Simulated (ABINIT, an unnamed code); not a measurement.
# Quasiparticle gap of WO3 (Pm-3m) in ABINIT

How does a plane-wave GW calculation on WO3 (Pm-3m) run from the first input to the gap?

Main program and level: ABINIT 10.8.3; LDA and many-body steps on it, plane waves.

## (1) Set-up

It takes space group Pm-3m (No. 221, cubic). The conventional cell has a = 3.806 Å, b = 3.806 Å, c = 3.806 Å, α = 90.00°, β = 90.00°, γ = 90.00°. Nearest to W lie 6 O at 1.90 Å. Nearest to O lie 2 W at 1.90 Å. Farther neighbours and most contacts between anions are not listed.

The cell and positions are those that the Materials Project relaxed with its own functionals (PBE, PBE+U or r2SCAN), kept fixed. Spin-orbit coupling is left out unless a step names it.

## (2) Ground state

This step: ABINIT 10.8.3; DFT, LDA, plane waves, norm-conserving pseudopotentials.

The ground-state density comes first.

run.abi reads:

```
acell 3*1.0 Angstrom
rprim 
  3.806204750000 0.000000000000 0.000000000000
  0.000000000000 3.806204750000 0.000000000000
  0.000000000000 0.000000000000 3.806204750000
ntypat 2
znucl 74 8
natom 4
typat 1 2 2 2
xred 
  0.000000000000 0.000000000000 0.000000000000
  0.000000000000 0.000000000000 0.500000000000
  0.000000000000 0.500000000000 0.000000000000
  0.500000000000 0.000000000000 0.000000000000
pp_dirpath "pseudos"
pseudos "W.upf, O.upf"
ecut 36
ngkpt 6 6 6
nshiftk 1
shiftk 0 0 0
kptopt 1
chksymbreak 0
nband 22
occopt 1
tolvrs 1e-10
nstep 60
prtwf 0
optforces 0
optstress 0
indata_prefix "in"
outdata_prefix "out"
tmpdata_prefix "tmp"
```

On the command line:

```sh
OMP_NUM_THREADS=1 mpirun -n 4 abinit run.abi > log
```

Numbers of over 12 decimals in the logs are rounded to 6 here.

The program printed:

```text
.Version 10.8.3 of ABINIT. v10.8.2 released Aug 2026.

 Symmetries : space group Pm -3 m (#221); Bravais cP (primitive cubic)
================================================================================
 Values of the parameters that define the memory need of the present run
     intxc =       0    ionmov =       0      iscf =       7    lmnmax =       8
     lnmax =       8     mgfft =      40  mpssoang =       4    mqgrid =    3001
     natom =       4  nloc_mem =       1    nspden =       1   nspinor =       1
    nsppol =       1      nsym =      48    n1xccc =    2501    ntypat =       2
    occopt =       1   xclevel =       1
-    mband =          22        mffmem =           1         mkmem =           5
       mpw =        3872          nfft =       64000          nkpt =          20
================================================================================
  Rough estimation (10% accuracy) of disk space for files :
================================================================================

--------------------------------------------------------------------------------
------------- Echo of variables that govern the present computation ------------
--------------------------------------------------------------------------------
 -outvars: echo values of preprocessed input variables --------
            acell      1.8897261259E+00  1.8897261259E+00  1.8897261259E+00 Bohr

      chksymbreak           0
             ecut      3.60000000E+01 Hartree
-          fftalg         312

              ixc       -1012
              kpt      0.00000000E+00  0.00000000E+00  0.00000000E+00
                       1.66666667E-01  0.00000000E+00  0.00000000E+00
                       3.33333333E-01  0.00000000E+00  0.00000000E+00
                       5.00000000E-01  0.00000000E+00  0.00000000E+00
                       1.66666667E-01  1.66666667E-01  0.00000000E+00
                       3.33333333E-01  1.66666667E-01  0.00000000E+00
                       5.00000000E-01  1.66666667E-01  0.00000000E+00
                       3.33333333E-01  3.33333333E-01  0.00000000E+00
                       5.00000000E-01  3.33333333E-01  0.00000000E+00
   [... 9 further rows ...]
                       5.00000000E-01  5.00000000E-01  3.33333333E-01
                       5.00000000E-01  5.00000000E-01  5.00000000E-01
         kptrlatt        6    0    0      0    6    0      0    0    6
          kptrlen      4.31561073E+01
P           mkmem           5
            natom           4
            nband          22
            ngfft          40      40      40
             nkpt          20
            nstep          60
             nsym          48
           ntypat           2
              occ      2.000000  2.000000  2.000000  2.000000  2.000000  2.000000
                       2.000000  2.000000  2.000000  2.000000  2.000000  2.000000
                       2.000000  2.000000  2.000000  2.000000  0.000000  0.000000
                       0.000000  0.000000  0.000000  0.000000
        optforces           0
        optstress           0
            prtwf           0
            rprim      3.8062047500E+00  0.0000000000E+00  0.0000000000E+00
[...]
spgroup         221

           tolvrs      1.00000000E-10

             xred      0.0000000000E+00  0.0000000000E+00  0.0000000000E+00
[...]
znucl       74.00000    8.00000

================================================================================

 chkinp: Checking input parameters for consistency.

================================================================================
== DATASET  1 ==================================================================
-   mpi_nproc: 4, omp_nthreads: 1 (-1 if OMP is not activated)

--- !DatasetInfo
iteration_state: {dtset: 1, }
dimensions: {natom: 4, nkpt: 20, mband: 22, nsppol: 1, nspinor: 1, nspden: 1, mpw: 3872, }
cutoff_energies: {ecut:  36.0, pawecutdg:  -1.0, }
electrons: {nelect:   3.20000000E+01, charge:   0.00000000E+00, occopt:   1.00000000E+00, tsmear:   1.00000000E-02, }

 Real(R)+Recip(G) space primitive vectors, cartesian coordinates (Bohr,Bohr^-1):
 R(1)=  7.1926846  0.0000000  0.0000000  G(1)=  0.1390301  0.0000000  0.0000000
 R(2)=  0.0000000  7.1926846  0.0000000  G(2)=  0.0000000  0.1390301  0.0000000
 R(3)=  0.0000000  0.0000000  7.1926846  G(3)=  0.0000000  0.0000000  0.1390301
 Unit cell volume ucvol=  3.7211146E+02 bohr^3
 Angles (23,13,12)=  9.00000000E+01  9.00000000E+01  9.00000000E+01 degrees

 getcut: wavevector=  0.0000  0.0000  0.0000  ngfft=  40  40  40
         ecut(hartree)=     36.000   => boxcut(ratio)=   2.05898

--- Pseudopotential description ------------------------------------------------
- W Generated using ONCVPSP code by D. R. Hamann
- 74.00000  14.00000  180309                  znucl, zion, pspdat
12 -1012 3 -1 1380                            pspcod,pspxc,lmax,lloc,mmax
     nproj     2     2     2     2
  pspatm : epsatm=   11.27607432
         --- l  ekb(1:nproj) -->
[...]
pspatm: atomic psp has been read  and splines computed

- O Generated using ONCVPSP code by D. R. Hamann
-  8.00000   6.00000  201201                  znucl, zion, pspdat
12 -1012 2 -1 926                             pspcod,pspxc,lmax,lloc,mmax
     nproj     2     2     1     0
  pspatm : epsatm=    6.27558587
         --- l  ekb(1:nproj) -->
[...]
2   -1.033686
 pspatm: atomic psp has been read  and splines computed

   9.63290622E+02                                ecore*ucvol(ha*bohr**3)
--------------------------------------------------------------------------------

_setup2: Arith. and geom. avg. npw (full set) are    3838.671    3838.653

================================================================================

--- !BeginCycle
iteration_state: {dtset: 1, }
solver: {iscf: 7, nstep: 60, nline: 4, wfoptalg: 0, }
tolerances: {tolvrs: 1.00E-10, }

     iter   Etot(hartree)      deltaE(h)  residm     vres2
 ETOT  1  -124.93490588266    -1.249E+02 2.527E-01 1.438E+03
 ETOT  2  -123.23268081112     1.702E+00 9.850E-02 6.204E+03
 ETOT  3  -125.50482118032    -2.272E+00 2.964E-02 8.231E+01
 ETOT  4  -125.51650341114    -1.168E-02 1.932E-02 3.979E+01
 ETOT  5  -125.52348219160    -6.979E-03 1.538E-02 7.705E+00
 ETOT  6  -125.52591323295    -2.431E-03 1.351E-02 6.079E-02
 ETOT  7  -125.52593251018    -1.928E-05 6.008E-03 4.718E-03
 ETOT  8  -125.52593326201    -7.518E-07 3.724E-03 3.439E-04
 ETOT  9  -125.52593329774    -3.573E-08 1.684E-03 5.285E-05
 ETOT 10  -125.52593331592    -1.818E-08 7.813E-04 4.089E-07
 ETOT 11  -125.52593331600    -7.877E-11 3.293E-04 3.473E-09
 ETOT 12  -125.52593331600    -7.105E-14 1.606E-04 4.256E-11

 At SCF step   12       vres2   =  4.26E-11 < tolvrs=  1.00E-10 =>converged.

--- !ResultsGS
iteration_state: {dtset: 1, }
comment   : Summary of ground state results
lattice_vectors:
- [  7.1926846,   0.0000000,   0.0000000, ]
- [  0.0000000,   7.1926846,   0.0000000, ]
- [  0.0000000,   0.0000000,   7.1926846, ]
lattice_lengths: [   7.19268,    7.19268,    7.19268, ]
lattice_angles: [ 90.000,  90.000,  90.000, ] # degrees, (23, 13, 12)
lattice_volume:   3.7211146E+02
convergence: {deltae: -7.105E-14, res2:  4.256E-11, residm:  1.606E-04, diffor:  0.000E+00, }
etotal    :  -1.25525933E+02
entropy   :   0.00000000E+00
fermie    :   1.27486584E-01
cartesian_stress_tensor: null
pressure_GPa: null
xred      :
- [  0.0000E+00,   0.0000E+00,   0.0000E+00,  W]
- [  0.0000E+00,   0.0000E+00,   5.0000E-01,  O]
- [  0.0000E+00,   5.0000E-01,   0.0000E+00,  O]
- [  5.0000E-01,   0.0000E+00,   0.0000E+00,  O]
cartesian_forces: null
force_length_stats: {min: null, max: null, mean: null, }

 Integrated electronic density in atomic spheres:
 ------------------------------------------------
 Atom  Sphere_radius  Integrated_density
[...]
4        2.00000          6.32275012
================================================================================

 ----iterations are completed or convergence reached----

 Mean square residual over all n,k,spin=   82.463E-08; max=  16.062E-05
 reduced coordinates (array xred) for    4 atoms
       0.000000000000      0.000000000000      0.000000000000
       0.000000000000      0.000000000000      0.500000000000
       0.000000000000      0.500000000000      0.000000000000
       0.500000000000      0.000000000000      0.000000000000
 rms dE/dt=  0.0000E+00; max dE/dt=  0.0000E+00; dE/dt below (all hartree)
    1       0.000000000000      0.000000000000      0.000000000000
    2       0.000000000000      0.000000000000      0.000000000000
    3       0.000000000000      0.000000000000      0.000000000000
    4       0.000000000000      0.000000000000      0.000000000000

 cartesian coordinates (angstrom) at end:
    1      0.000000     0.000000     0.000000
    2      0.000000     0.000000     1.903102
    3      0.000000     1.903102     0.000000
    4      1.903102     0.000000     0.000000
 length scales=  1.889726125908  1.889726125908  1.889726125908 bohr
              =  1.000000000000  1.000000000000  1.000000000000 angstroms
 prteigrs : about to open file out_EIG
 Fermi (or HOMO) energy (hartree) =   0.12749   Average Vxc (hartree)=  -0.38549
 Eigenvalues (hartree) for nkpt=  20  k points:
 kpt#   1, nband= 22, wtk=  0.00463, kpt=  0.0000  0.0000  0.0000 (reduced coord)
  -2.62099   -1.30486   -1.30486   -1.30486   -0.53834   -0.50744   -0.50744    0.01231
   0.01231    0.01231    0.08420    0.08420    0.08420    0.08837    0.08837    0.08837
   0.14724    0.14724    0.14724    0.33490    0.33490    0.36615
 prteigrs : prtvol=0 or 1, do not print more k-points.

--- !EnergyTerms
iteration_state     : {dtset: 1, }
comment             : Components of total free energy in Hartree
kinetic             :  5.31384104913144E+01
hartree             :  3.66852544276442E+01
xc                  : -2.86712977226158E+01
Ewald energy        : -7.20671786801672E+01
psp_core            :  2.58871529363210E+00
local_psp           : -1.21940556100706E+02
non_local_psp       :  4.74071897489853E+00
total_energy        : -1.25525933316000E+02
total_energy_eV     : -3.41573465534893E+03
band_energy         : -1.58764782768342E+01

== END DATASET(S) ==============================================================
================================================================================

 -outvars: echo values of variables after computation  --------
           etotal     -1.2552593332E+02
            nband          22
             nkpt          20
          spgroup         221
 [... the other variables as echoed above ...]

 Calculation completed.
```

It took 21 s on 4 MPI ranks of Arm Neoverse V1, shared host; peak memory 0.33 GiB; 82 s of CPU time.

This step gave:

```yaml
total_energy: -3415.7347 eV
gap: 0.5374 eV
k_of_the_valence_top: 0.5, 0.5, 0.5
k_of_the_conduction_bottom: 0, 0, 0
least_direct_gap: 1.602 eV
```

The gap is indirect, with the least direct gap 1.06 eV higher.

[end of part 1 of 3]

[Paths, hosts, dates, memory and timing lines, banners, echoed tables and standing remarks are left out of the program output.]

[Logs are printed without paths, hosts, clocks, repeated set-up lines and the standing remarks that a program may print on its own settings, such as how far it seeks lower states.]

[Runs of the session that timed out or met a known fault of the program may be left out.]

[Hosts, paths, dates, database ids (printed as entryN), source tags and the programs' standing remarks are cut or masked in the printed files.]

[G0W0 gaps are taken among the corrected bands and points alone; a level outside them can change the order at an edge.]

[Where the unnamed code stands beside ABINIT at settings called matched, ABINIT's density can come from a denser mesh and the files from another edition; pairs whose starting gaps differed by over 0.03 eV were left out, so agreement reads better than it is.]
